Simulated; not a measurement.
**Generalised stacking fault on (110) of BePd (80 atoms): cheaper and dearer calculations compared**

Aim: see how far forces, energy and pressure of generalised stacking fault on (110) of BePd (80 atoms) move when the settings change, and what each change costs. A setting counts as converged where the r.m.s. difference of forces stays under 1 % of the r.m.s. force.

Program: an electronic-structure code. Level of theory: Kohn-Sham DFT, PBE, PAW (set soft_2), plane waves. Results are calculated unless marked as measured.

This is a report of a sequence of runs, with most program output left out.

## 1. Starting point

The cell holds 80 atoms: 40 Be and 40 Pd. Cell: a = 5.626 Å, b = 7.956 Å, c = 19.896 Å, α = 90.0°, β = 88.6°, γ = 90.0°. It derives from BePd (CsCl-type). CsCl-type BePd (a = 2.813 Å), cell with z along [110], 2 x 2 x 5 periods; the third cell vector is tilted by 0.167 of [001] and lengthened by 0 Å, so the cell holds one fault; displaced by a Gaussian of 0.01 Å.

Limits known from the start: The cell is under 6 Å thick along one periodic direction, so every atom has periodic images of itself close by, which move with it. The host structure and its lattice constant were typed by rule, without a check against the phase diagram.

## 2. Plane-wave single point

The first run fixes the reference, at a cutoff of 420 eV.

input.yaml

```yaml
crystal:
  lattice:
    - [5.626, 0.0, 0.0]
    - [0.0, 7.95637, 0.0]
    - [0.46881, 0.0, 19.89091]
  atoms:
    - { symbol: Be, position: [0.91871, 0.00027, 0.99902] }
    - { symbol: Pd, position: [0.24191, 0.99952, 0.09869] }
    - { symbol: Be, position: [0.41558, 0.99772, 0.00056] }
    - { symbol: Pd, position: [0.74109, 0.99882, 0.0999] }
    - { symbol: Be, position: [0.91389, 0.50274, 0.99906] }
    - { symbol: Pd, position: [0.24086, 0.5016, 0.099] }
    - { symbol: Be, position: [0.41819, 0.4996, 0.99955] }
    - { symbol: Pd, position: [0.74164, 0.50184, 0.09976] }
[... 68 atom lines left out ...]
    - { symbol: Be, position: [0.92559, 0.75024, 0.89841] }
    - { symbol: Pd, position: [0.1676, 0.75022, 0.0001] }
    - { symbol: Be, position: [0.42835, 0.75146, 0.89852] }
    - { symbol: Pd, position: [0.66533, 0.74853, 0.99856] }
kpoints:
  mp_grid: { grid: [4, 3, 1] }
hamiltonian:
  xc: pbe
scf:
  occupations: { method: methfessel_paxton, width: 0.15 }
output:
  forces: true
  stress: true
  populations: true
  dos:
    method: { smearing: { sigma: 0.1 } }
    de: 0.1
    projected: { site_lists: { Be: [Be], Pd: [Pd] } }
  eigenvalues: true
  write_density: true
  write_potential: true
  volumetric_format: npy
  elf: true
```

The run is started by

```console
> dft run input.yaml --threads 4 --pin off --max-ram 8192MiB --backend cpu --events-out ev --progress --plain --runs-dir out
```

It took 4.4 min on 4 threads of Arm Neoverse V1, shared host; peak memory 4.8 GiB.

The program notes that it cut back its work space to fit the memory limit.

The run gave:

```
free energy                             : -282669.6212 eV
free energy per atom                    : -3533.3703 eV/atom
SCF cycles                              : 8
pressure                                : 3.448 GPa
r.m.s. force component                  : 0.1922 eV/Å
longest force                           : 1.026 eV/Å
Fermi energy                            : 16.93 eV
levels partly filled by over 2 per cent : 44
spilling of the projection              : 0.05024
```

The r.m.s. force component of 0.19 eV/Å and the pressure of 3.4 GPa set the scale for the differences below.

## 3. Cutoff 500 eV

A higher cutoff tests whether the basis of the reference is converged. It goes from 420 to 500 eV.

input.yaml, the sections that differ from step 2:

```yaml
output:
  forces: true
  stress: true
  populations: true
  dos:
    method: { smearing: { sigma: 0.08 } }
    de: 0.1
    projected: { site_lists: { Be: [Be], Pd: [Pd] } }
  eigenvalues: true
basis:
  ecutwfc: "500 eV"
# crystal, kpoints, hamiltonian, scf: as in step 2
```

Run time: 5.4 min. Hardware: 4 threads; peak memory 4.4 GiB; 21 min of CPU time.

Forces differ from the reference by 0.10 meV/Å r.m.s., 0.055 % of their size, well within a tolerance of 1 %; the energy by -1.2 meV/atom.

## 4. Functional BLYP

BLYP pairs Becke exchange with LYP correlation, a common choice for molecules and liquids; it tends to underbind solids.

This step: Kohn-Sham DFT, BLYP, PAW (set soft_2), plane waves.

input.yaml: that of step 3 with these lines changed.

```diff
@@ -10,3 +10,3 @@
 hamiltonian:
-  xc: pbe
+  xc: blyp
 scf:
@@ -16,3 +16,3 @@
   stress: true
-  populations: true
+  populations: intrinsic
   dos:
@@ -22,3 +22 @@
   eigenvalues: true
-basis:
-  ecutwfc: "500 eV"
```

Elapsed: 4.3 min, on 4 threads; peak memory 4.8 GiB.

Forces differ from the reference by 25 meV/Å r.m.s., 13 % of their size; the pressure by +6.8 GPa.

## 5. Γ point alone

Γ alone is the cheapest sampling; it is sound only if the cell is large enough.

This step: Kohn-Sham DFT, PBE, PAW (set soft_2), plane waves.

input.yaml, the sections that differ from step 4:

```yaml
kpoints:
  mp_grid: { grid: [1, 1, 1] }
hamiltonian:
  xc: pbe
output:
  forces: true
  stress: true
  populations: true
  dos:
    method: { smearing: { sigma: 0.1 } }
    de: 0.1
    projected: { site_lists: { Be: [Be], Pd: [Pd] } }
  eigenvalues: true
# crystal, scf: as in step 4
```

Wall time 18 s (4 threads); peak memory 1.4 GiB.

Forces differ from the reference by 107 meV/Å r.m.s., 55 % of their size, far over a tolerance of 1 %; the energy by +282 meV/atom and the pressure by +2.9 GPa. The setting is coarser than the default on purpose.

## 6. Cutoff 250 eV

The basis is cut, and this run measures the price in accuracy. It goes from 420 to 250 eV.

input.yaml, the sections that differ from step 5:

```yaml
kpoints:
  mp_grid: { grid: [4, 3, 1] }
output:
  forces: true
  stress: true
  populations: intrinsic
  dos:
    method: { smearing: { sigma: 0.08 } }
    de: 0.1
    projected: { site_lists: { Be: [Be], Pd: [Pd] } }
  eigenvalues: true
basis:
  ecutwfc: "250 eV"
# crystal, hamiltonian, scf: as in step 5
```

The job ended after 2.4 min (4 threads; peak memory 4.3 GiB).

The program notes that the cutoff lies under the one recommended for these potentials.

Forces differ from the reference by 22 meV/Å r.m.s., 11 % of their size, far over a tolerance of 1 %; the energy by +926 meV/atom and the pressure by +4.0 GPa. The setting is coarser than the default on purpose.

## 7. Support functions low

With localised support functions most steps grow linearly with size, though the diagonalisation grows faster unless the density matrix is cut; this run measures error and cost at this size. The level low gives here a grid of 30×48×96 points and a radius of 3.51 Å.

This step: Kohn-Sham DFT, PBE, PAW (set soft_2), localised support functions (low).

input.yaml, the sections that differ from step 6:

```yaml
scf:
  occupations: { method: methfessel_paxton, width: 0.15 }
  eigensolver: { kind: { support_functions: { accuracy: low } } }
  mixing: { beta: 0.4 }
  max_iter: 150
output:
  forces: true
  stress: true
# crystal, kpoints, hamiltonian: as in step 6
# basis: removed
```

Wall time 4.1 min (4 threads); peak memory 2.9 GiB.

The program notes that the band table was not solved further than the SCF left it and it switched symmetry off.

Keys that differ from the reference: support_functions.accuracy = "low", scf.max_iter = 150 and scf.mixing.beta = 0.4.

Forces differ from the reference by 0.54 meV/Å r.m.s., 0.28 % of their size, well within a tolerance of 1 %; the energy by -1.6 meV/atom and the pressure by +0.025 GPa.

## 8. What each setting buys

Each row is set against the plane-wave reference (Kohn-Sham DFT, PBE, PAW (set soft_2), plane waves; r.m.s. force component 0.192 eV/Å). Energies are set beside the reference only for runs with its functional, potentials and electron count. The program adds a Pulay correction for the finite basis to its stress, so pressure follows the cutoff otherwise than in a code without one. Times are for 4 threads of Arm Neoverse V1, shared host. The reference's time includes the DOS, ELF and grids, which some other runs skip.

```tsv
run	Δ force, r.m.s. (meV/Å)	share of r.m.s. force (%)	Δ energy (meV/atom)	Δ pressure (GPa)	cycles	time	host memory (GiB)
reference	-	-	-	-	8	4.4 min	4.8
cutoff 500 eV	0.105	0.0548	-1.19	-0.0174	8	5.4 min	4.4
functional BLYP	25.0	13.0	-	6.83	8	4.3 min	4.8
Γ point alone	107	55.4	282	2.89	9	18 s	1.4
cutoff 250 eV	22.1	11.5	926	4.00	8	2.4 min	4.3
support functions low	0.535	0.278	-1.61	0.0246	14	4.1 min	2.9
```

## 9. The reference in detail

With the settings judged, the reference run is read for its physics.

Neighbours are counted within 2.98 Å (Be-Be), 2.72 Å (Be-Pd), 3.16 Å (Pd-Pd), cutoffs set anew for this text.

Length of the force by element and coordination:

```tsv
element	coordination	atoms	mean length of the force (eV/Å)	spread	least	most
Be	all	40	0.228	0.281	0.0448	1.03
Be	13	6	0.793	0.119	0.657	1.03
Be	14	34	0.129	0.154	0.0448	0.756
Pd	all	40	0.230	0.195	0.012	0.830
Pd	13	6	0.616	0.109	0.472	0.830
Pd	14	34	0.162	0.108	0.012	0.627
```

States in the cell by windows of 1 eV, zero at the Fermi level; the larger projections on atomic orbitals stand beside the total:

```tsv
from (eV)	to (eV)	total	Pd d	Be s
-18	-10	0.0	0.0	0.0
-10	-9	2.4	0.0	2.1
-9	-8	7.7	0.4	6.6
-8	-7	14.8	3.3	9.7
-7	-6	57.7	40.2	13.6
-6	-5	88.1	78.8	3.2
-5	-4	77.5	71.0	2.2
-4	-3	106.1	97.8	4.3
-3	-2	87.0	74.8	6.3
-2	-1	24.3	13.7	4.6
-1	0	13.4	3.7	1.3
0	1	27.5	6.0	1.3
1	2	21.6	2.7	1.1
2	3	17.0	1.1	0.4
3	4	9.3	0.4	0.2
4	5	8.0	0.3	0.8
```

The stored curve holds about 479 of the 800 electrons; the rest, give or take the few that broadening carries across the Fermi level, lie in deeper levels below its range.

The levels nearest the highest filled one (over half full), pooled over k-points and spins:

```tsv
level less the highest filled one (eV)	occupation
-0.0181	1.21
-0.0172	1.20
-0.0087	1.11
-0.0029	1.04
0	1.01
0	1.01
0.0072	0.928
0.0258	0.723
0.0393	0.582
0.04	0.574
0.0401	0.573
0.0427	0.548
```

Electrostatic potential energy in the ca plane at fractional y = 0.000, with atoms of Be and Pd within 0.2 Å of it. With pseudopotentials it is smooth inside the atoms' cores, unlike the true potential.

Ten even steps from '0' (-51 eV) to '9' (18 eV), each cell a mean:
```
25899999973258999999732589999997325899999973
25887668987689987799865799888998546999899974
68873125899999742369998998534799889986457998
99961003899999610048999996201489999973014899
99973014899999620148999996200489999962003899
99986457998899853479998998423689999974125899
89999899985469988899865799877898768997668997
46999999973258999999732589999997325899999974
25898889985469998999743689999997325899999973
46885347998889864579987899756898768998778986
88862014899999730158999997312589999974236999
99961004899999620038999996100489999962004899
99974236899999731258999997301489999962004899
99998778987689976689977898645799889985346999
68999999973258999999743689999997546999889986
```
Columns run along c (16.0 Å, from fractional 0.00 to 0.80 of the cell; values clipped at the 3rd and 97th percentile), rows up along a (5.6 Å). Atoms in or near the plane, at fractional coordinates: Pd at (0.10, 0.24), Be at (0.00, 0.42), Pd at (0.10, 0.74), Be at (0.20, 0.98), Pd at (0.30, 0.22), Be at (0.20, 0.48), Pd at (0.30, 0.72), Be at (0.40, 0.97), Pd at (0.50, 0.21), Be at (0.40, 0.47), Pd at (0.50, 0.71), Be at (0.60, 0.95), Pd at (0.70, 0.19), Be at (0.60, 0.45) and more.

Valence density in the ca plane at fractional y = 0.000, with atoms of Be and Pd within 0.2 Å of it. It is the smooth field of the valence electrons, not physical close to the nuclei.

Ten even steps from '0' (0 e/Å³) to '9' (13 e/Å³), each cell a mean:
```
00000000000000000000000000000000000000000000
00000110000000000000000000000000000000000000
00003652000000035410000000233100000001220000
00016983000000169830000001597300000014872000
00014872000000159720000001698300000016983000
00001220000000023310000000254100000003652000
00000000000000000000000000010000000000110000
00000000000000000000000000000000000000000000
00000000000000000000000000000000000000000000
00002431000000012200000000011000000000100000
00015972000000148620000000465200000003541000
00016983000000169830000001698300000016983000
00002541000000036620000001486200000015973000
00000000000000001100000000122000000001331000
00000000000000000000000000000000000000000000
```
Columns run along c (16.0 Å, from fractional 0.00 to 0.80 of the cell), rows up along a (5.6 Å). Atoms in or near the plane, at fractional coordinates: Pd at (0.10, 0.24), Be at (0.00, 0.42), Pd at (0.10, 0.74), Be at (0.20, 0.98), Pd at (0.30, 0.22), Be at (0.20, 0.48), Pd at (0.30, 0.72), Be at (0.40, 0.97), Pd at (0.50, 0.21), Be at (0.40, 0.47), Pd at (0.50, 0.71), Be at (0.60, 0.95), Pd at (0.70, 0.19), Be at (0.60, 0.45) and more.

Forces differ by site in this geometry: Be atoms with 13 neighbours bear 0.79 eV/Å on average, against 0.13 eV/Å for those with 14.

## 10. Structure statistics

These statistics describe the geometry on which the runs were made.

Density 8.61 g/cm³, 11.13 Å³ an atom.

Pair distribution functions g(r), in bins of 0.2 Å:

```tsv
r (Å)	total	Be-Be	Be-Pd	Pd-Pd
2.10	0.07	0.00	0.14	0.00
2.30	0.13	0.00	0.26	0.00
2.50	5.65	0.00	11.35	0.00
2.70	0.68	1.32	0.24	0.92
2.90	2.79	5.35	0.00	5.75
3.10	0.00	0.00	0.00	0.00
3.30	0.00	0.00	0.00	0.00
3.50	0.00	0.00	0.00	0.00
3.70	0.13	0.26	0.00	0.26
3.90	2.97	5.95	0.00	5.90
4.10	0.16	0.30	0.00	0.36
4.30	0.14	0.19	0.10	0.19
4.50	0.27	0.02	0.52	0.02
4.70	4.38	0.14	8.63	0.14
4.90	1.57	2.69	0.45	2.69
5.10	0.10	0.13	0.07	0.13
5.30	0.00	0.00	0.00	0.00
5.50	0.02	0.04	0.00	0.06
5.70	0.83	1.64	0.03	1.62
5.90	0.19	0.10	0.29	0.10
6.10	2.57	0.19	4.96	0.19
6.30	2.48	4.84	0.14	4.84
6.50	0.25	0.25	0.25	0.25
6.70	0.20	0.39	0.00	0.39
6.90	1.89	3.73	0.04	3.74
7.10	0.19	0.28	0.11	0.28
7.30	2.41	0.07	4.75	0.07
7.50	0.18	0.00	0.36	0.00
```

Bonds by pair of elements; cutoffs follow the first minimum of g(r), held within bounds set by covalent radii, and pairs that aren't listed don't count as bonded (cutoffs were set anew for this text, so counts can differ from the run's own analysis):

```tsv
pair A-B	cutoff (Å)	bonds	mean length (Å)	spread (Å)	shortest (Å)	B about A	A about B
Be-Be	2.98	120	2.82	0.017	2.77	6	6
Be-Pd	2.72	314	2.43	0.045	2.16	7.85	7.85
Pd-Pd	3.16	120	2.82	0.016	2.78	6	6
```

How many atoms have how many bonded neighbours:

```tsv
element	mean	13	14
Be	13.8	6	34
Pd	13.8	6	34
```

Bond length by coordination (bonds to H left out):

```tsv
element	coordination	atoms	mean bond length (Å)
Be	13	6	2.60
Be	14	34	2.60
Pd	13	6	2.60
Pd	14	34	2.60
```

With the cutoffs above, 85 % of Be atoms have 14 and 85 % of Pd atoms have 14 bonded neighbours.

A closer look about Pd2, which has 13 bonded neighbours where the commonest count for Pd is 14: 15 atoms, nearest first, numbered in the order of the input, with positions taken from that point.

```tsv
atom	x	y	z	distance (Å)	bonds	Fx	Fy	Fz (eV/Å)
Pd2	0.00	0.00	0.00	0.00	13	-0.588	0.028	0.584
Be3	0.93	-0.01	-1.95	2.16	13	0.614	0.103	-0.815
Be11	1.39	1.97	0.03	2.42	13	-0.451	0.109	0.503
Be17	-1.41	-1.98	0.02	2.43	13	-0.523	-0.005	0.592
Be19	1.40	-1.99	0.01	2.44	14	-0.501	0.031	0.566
Be13	-1.40	0.00	1.99	2.44	14	-0.094	-0.003	0.084
Be15	1.39	-0.01	2.01	2.44	14	-0.038	0.048	0.006
Be9	-1.43	1.98	0.01	2.45	14	-0.426	0.048	0.565
Be1	-1.87	0.01	-1.98	2.72	13	0.427	-0.037	-0.498
Pd4	2.81	-0.01	0.02	2.81	13	-0.437	-0.004	0.178
Pd4	-2.82	-0.01	0.02	2.82	13	-0.437	-0.004	0.178
Pd10	-0.01	1.98	2.01	2.82	14	0.070	0.110	-0.083
Pd78	-0.46	-1.98	-1.96	2.83	14	0.354	-0.045	-0.516
Pd18	0.00	-1.99	2.01	2.83	14	-0.033	0.059	0.014
Pd74	-0.48	1.99	-1.98	2.85	13	0.548	0.095	-0.214
```

The column of bonds counts only the pairs Be-Be within 2.98 Å, Be-Pd within 2.72 Å, Pd-Pd within 3.16 Å; other neighbours, such as metal atoms beside each other in a compound, aren't counted, and periodic images can show an atom twice.

## 11. Results

- free energy per atom: -3533.3703 eV/atom
- density: 8.611 g/cm³
- pressure: 3.448 GPa
- r.m.s. force component: 0.1922 eV/Å
- wall time of the 6 DFT runs: 21 min

**Reading.** Tightening the reference moves its forces by 0.055 % with a cutoff of 500 eV, within the tolerance. No finished run tests a denser k-mesh on its own, so convergence there is open, and in a cell without a clear gap sampling can be the largest error. Of the other numerical variants, support functions low (0.28 %) stays within 1 % of the reference; cutoff 250 eV (11 %) and Γ point alone (55 %) lie over 1 %. The change to functional BLYP moves the forces by 25 meV/Å r.m.s. (13 %). Differences between support functions and plane waves include what basis error the plane-wave run still has.

44 levels are partly filled, by over 2 % (on the run's k-points), as in a metal. Forces differ by site in this geometry: Be atoms with 13 neighbours bear 0.79 eV/Å on average, against 0.13 eV/Å for those with 14. With the cutoffs above, 85 % of Be atoms have 14 and 85 % of Pd atoms have 14 bonded neighbours.

Caveats: The geometry was built by rule, was displaced at random and isn't relaxed at this level: its force components are 0.19 eV/Å r.m.s. The pressure of 3.4 GPa means that a free cell would grow at this level.

[Logs are printed without paths, hosts, clocks, repeated set-up lines and the standing remarks that a program may print on its own settings, such as how far it seeks lower states.]

[Hosts, paths, dates, database ids (printed as entryN), source tags and the programs' standing remarks are cut or masked in the printed files.]
